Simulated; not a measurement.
# NbVTe2N2 (model structure): what the settings do to the optical spectrum, part 2 of 2

How far do the settings move the optical read-outs of NbVTe2N2 (model structure)? The cell was made here by substitution or stacking, whether or not such a phase is known.

DFT, PBE+U, plane-wave PAW, default files, scalar-relativistic, independent-particle optical response without local fields.

So far. Step 4 (Functional PBEsol): The strongest peak goes from 4.12 to 4.16 eV, at about the same cost.

## Step 6: Functional r2SCAN

The geometry of step 3 again, with the functional and the cutoff changed.

One rung up from the GGA: a meta-GGA.

This step: DFT, r2SCAN+U, plane-wave PAW, default files, scalar-relativistic, independent-particle optical response without local fields.

File input.yaml:

```yaml
crystal:
  lattice:
    - [3.5260141547, 0.0, 0.0]
    - [0.0, 3.5260141547, 0.0]
    - [0.0, 0.0, 35.155035115]
  atoms:
    - { symbol: Te, position: [0.0, 0.0, 0.223620469] }
    - { symbol: Te, position: [0.5, 0.5, 0.3967386719] }
    - { symbol: Nb, position: [0.5, 0.5, 0.2812456934] }
    - { symbol: V, position: [0.0, 0.0, 0.3376124329], spin: 2.0 }
    - { symbol: "N", position: [0.5, 0.0, 0.3085888179] }
    - { symbol: "N", position: [0.0, 0.5, 0.3085888179] }
  periodic: [true, true, false]
magnetization:
  spin_polarized: true
kpoints:
  mp_grid: { grid: [10, 10, 1] }
scf:
  occupations: { method: fermi_dirac, width: 0.1 }
hamiltonian:
  xc: r2scan
  pseudopotentials: { kind: paw }
  hubbard: [{ species: V, l: d, u_eff: 3.25 }]
output:
  optics:
    e_range: [0, 12]
    de: 0.05
    sigma: 0.1
    drude_damping: 0.05
    nscf_kmesh: { grid: [14, 14, 1] }
    bands: { spectra_wanted_up_to: 12 }
```

Total energies of two functionals don't compare. The cutoff isn't typed and follows the default for these files.

Run with:

```console
dft run input.yaml --threads 4 --pin off --max-ram 8192MiB --backend cpu --events-out ev --progress --plain --runs-dir out
```

Numbers of over 12 decimals in the logs are rounded to 6 here.

Output:

```text
[...]
Crystal: 6 atoms, lattice volume = 437.075 Å³
Basis set: ecut = 500 eV, 11201 PW (Γ), exchange–correlation on 108×108×1080 points (64 copies of the dense FFT grid, shifted against one another)
Bands: 42, of which v1, the nominal top of the filled ones, is band 34 counted from 1 (33 counted from 0)
[...]
k-points: 21 of 100
[...]
SCF 1 converged in 28 iterations: F = -22240.916272 eV  dr2 = 1.40e-12
[...]
SCF converged after 28 iterations
Magnetization: 1.8599 μB (34.9299 up, 33.0701 down)
[...]
Free energy (F): -22240.916272 eV
[...]
Fermi energy:    -5.392246 eV
[...]
(head of the table of spectra)
# intraband_term = drude
# n_periodic_directions = 2
[...]
# eps1_interband_at_0_completed(xx yy zz) = 43.395790 43.395790 4.267597
# k_sum = mesh_cells
# eps2_relative_error = 0.0011
# drude_weight_relative_error = 0.0091
# eps1_interband_at_0_relative_error = 0.0050
# f_sum_interband_n_eff(xx yy zz) = 37.682269 37.682269 40.309016
# f_sum_interband_n_eff_momentum_only(xx yy zz) = 26.431251 26.431251 28.394984
# fermi_ev = -5.411793
# fermi_mp_grid = 14 14 1
# fermi_mp_shift = 0 0 0
# occupation_method = fermi_dirac
# smearing_width_ev = 1e-1
# drude_damping_ev = 5e-2
[...]
# drude_plasma_energy_ev(xx yy zz) = 3.422624 3.422624 0.000000
# f_sum_intraband_n_eff(xx yy zz) = 3.713295 3.713295 0.000000
# f_sum_n_eff(xx yy zz) = 41.395564 41.395564 40.309016 of n_electrons = 68.000000
```

Elapsed: 14 min, on 4 threads of Arm Neoverse V2, shared host; peak memory 6 GiB.

Read-outs, printed or worked out from the files:

```
magnetization             : 1.860 μB
absolute magnetization    : 2.523 μB
site moments              : -0.001920, -0.1108, 0.06630, 1.591, -0.08035, -0.08035 μB
strongest absorbance peak : 4.466 eV
peak absorbance           : 19.51 %
bands summed              : 113
spectra valid up to       : 20.99 eV
electrons in the f-sum    : 41.40
```

The runs together. Absorbance of the free sheet against photon energy; read off at these points:

```tsv
photon energy (eV)	base run (%)	functional r2SCAN (%)
0.500	5.46	5.17
0.750	3.35	2.84
1.000	4.09	2.61
1.250	8.10	3.36
1.500	8.02	4.48
1.750	8.96	5.39
2.000	8.05	6.72
2.250	9.90	8.92
2.500	10.3	6.99
2.750	14.8	10.1
3.000	16.7	14.3
3.050	16.8	14.7
3.250	14.6	13.6
3.500	15.2	15.8
3.750	16.5	14.3
4.000	17.8	15.5
4.100	19.2	16.4
4.250	18.2	17.2
4.450	16.9	19.5
4.500	16.4	19.4
4.750	14.7	16.0
5.000	12.4	15.4
5.250	11.4	12.7
5.500	12.8	12.2
5.750	12.1	12.1
6.000	13.7	13.6
6.250	14.1	14.1
6.500	12.6	12.8
6.750	14.2	13.5
7.000	14.5	14.8
7.250	15.7	14.3
7.350	16.1	13.9
7.500	15.2	13.3
7.750	14.9	15.6
7.950	15.0	17.5
8.000	15.6	17.3
8.150	16.5	15.1
8.250	15.9	14.4
8.500	14.3	16.9
8.750	13.0	15.5
9.000	14.7	13.9
9.100	15.3	13.3
9.250	13.5	13.1
9.500	9.95	13.5
9.750	9.41	13.8
10.000	9.17	12.2
10.250	8.38	9.86
10.500	7.37	9.16
10.750	6.93	8.97
11.000	6.62	8.38
11.250	6.79	7.40
11.500	7.01	7.07
11.750	7.15	7.03
12.000	7.32	7.08
```

The strongest peak goes from 4.12 to 4.47 eV, at 1.6 times the base run's time.

## Step 7: Sum at the mesh points, 14×14×1

Without k·p interpolation the sum runs over the mesh points alone, as most programs do it; it is cheaper and noisier.

This step: DFT, PBE+U, plane-wave PAW, default files, scalar-relativistic, independent-particle optical response without local fields.

input.yaml, as its differences from that of step 6:

```diff
@@ -20,3 +20,3 @@
 hamiltonian:
-  xc: r2scan
+  xc: pbe
   pseudopotentials: { kind: paw }
@@ -30,2 +30,3 @@
     nscf_kmesh: { grid: [14, 14, 1] }
+    kdotp_interpolation: "off"
     bands: { spectra_wanted_up_to: 12 }
```

Output:

```text
[...]
Crystal: 6 atoms, lattice volume = 437.075 Å³
Basis set: ecut = 420 eV, 8529 PW (Γ)
Bands: 42, of which v1, the nominal top of the filled ones, is band 34 counted from 1 (33 counted from 0)
[...]
k-points: 21 of 100
[...]
SCF 1 converged in 35 iterations: F = -22192.363864 eV  dr2 = 5.44e-12
[...]
SCF converged after 35 iterations
Magnetization: 1.7744 μB (34.8872 up, 33.1128 down)
[...]
Free energy (F): -22192.363864 eV
[...]
Fermi energy:    -5.118391 eV
[...]
(head of the table of spectra)
# intraband_term = drude
# n_periodic_directions = 2
[...]
# eps1_interband_at_0_completed(xx yy zz) = 78.090028 78.090028 4.784147
# k_sum = mesh_points (output.optics.kdotp_interpolation: off)
# f_sum_interband_n_eff(xx yy zz) = 37.293394 37.293394 39.325450
# f_sum_interband_n_eff_momentum_only(xx yy zz) = 28.453729 28.453729 30.228935
# fermi_ev = -5.132661
# fermi_mp_grid = 14 14 1
# fermi_mp_shift = 0 0 0
# occupation_method = fermi_dirac
# smearing_width_ev = 1e-1
# intraband_participation_number = 70.139625 of 196 mesh points
# intraband_mesh_spread = 0.689586
# drude_damping_ev = 5e-2
[...]
# drude_plasma_energy_ev(xx yy zz) = 3.059832 3.059832 0.000000
# intraband_mesh_error_estimate(xx yy zz lowest highest) = -0.019409 -0.019409 none -0.019409 -0.019409
# f_sum_intraband_n_eff(xx yy zz) = 2.967810 2.967810 0.000000
# f_sum_n_eff(xx yy zz) = 40.261203 40.261203 39.325450 of n_electrons = 68.000000
```

Elapsed: 4.6 min, on 4 threads; peak memory 4.3 GiB.

This step gave:

- magnetization: 1.774 μB
- absolute magnetization: 2.491 μB
- site moments: -1.72e-4, -0.1354, 0.07238, 1.506, -0.07819, -0.07819 μB
- bands summed: 116
- spectra valid up to: 20.69 eV
- electrons in the f-sum: 40.26

The sum runs over mesh points 0.13 Å⁻¹ apart with no interpolation, so peaks are partly noise of the mesh, and the Drude plasma energy, a sum over the Fermi surface, isn't converged.

The absorbance of the free sheet has structure finer than the step of the table below, so its rows give means over 0.5 eV, whole bins alone (the curve runs from 0.3 to 12 eV). Peaks (eV: height): base run 3.05: 16.8, 4.10: 19.2, 6.30: 14.4, 8.15: 16.5, 9.10: 15.3; sum at the mesh points, 14×14×1 1.25: 9.07, 1.95: 10.7, 3.00: 17.9, 4.10: 19.5, 7.35: 16.9, 9.10: 15.9, 11.75: 9.51.

The runs together. Table of absorbance of the free sheet by photon energy; means over each step:

```tsv
photon energy (eV)	base run (%)	sum at the mesh points, 14×14×1 (%)
1.0	4.61	4.67
1.5	8.51	7.59
2.0	8.57	8.65
2.5	11.4	11.5
3.0	15.5	15.5
3.5	15.5	15.6
4.0	17.8	17.8
4.5	16.5	16.7
5.0	12.7	12.4
5.5	12.4	12.5
6.0	13.2	13.2
6.5	13.5	13.5
7.0	14.7	14.6
7.5	15.5	15.8
8.0	15.4	15.0
8.5	14.3	13.9
9.0	14.2	14.2
9.5	10.5	11.8
10.0	9.05	9.01
10.5	7.54	6.89
11.0	6.74	5.78
11.5	6.99	7.37
```

## Step 8: Outcome

```
strongest absorbance peak : 4.12 eV
peak absorbance           : 19.2 %
```

What this shows: In the base run the highest peak of the absorbance, the carriers’ rise at the lowest energies apart, is 19.2 % of normally incident light, at 4.12 eV (E ∥ x, up to 12 eV). The carriers' damping of 0.05 eV is typed, not computed; it shapes the response at the lowest energies. Spin-orbit coupling is left out although heavy atoms are present. The magnetic state comes from one start and need not be the lowest. In the base run the cell is 35.2 Å high, and the in-plane polarisability is (ε − 1) times that height over 4π; a run in another cell uses its own height. The Fermi-Dirac width of 0.1 eV acts as an electron temperature of 1200 K in the carriers' term. Besides steps told in other documents, this task had 1 step that ran out of time; those not told in a step above aren't shown.

[Logs are printed without paths, hosts, clocks, repeated set-up lines and the standing remarks that a program may print on its own settings, such as how far it seeks lower states.]

[Hosts, paths, dates, database ids (printed as entryN), source tags and the programs' standing remarks are cut or masked in the printed files.]
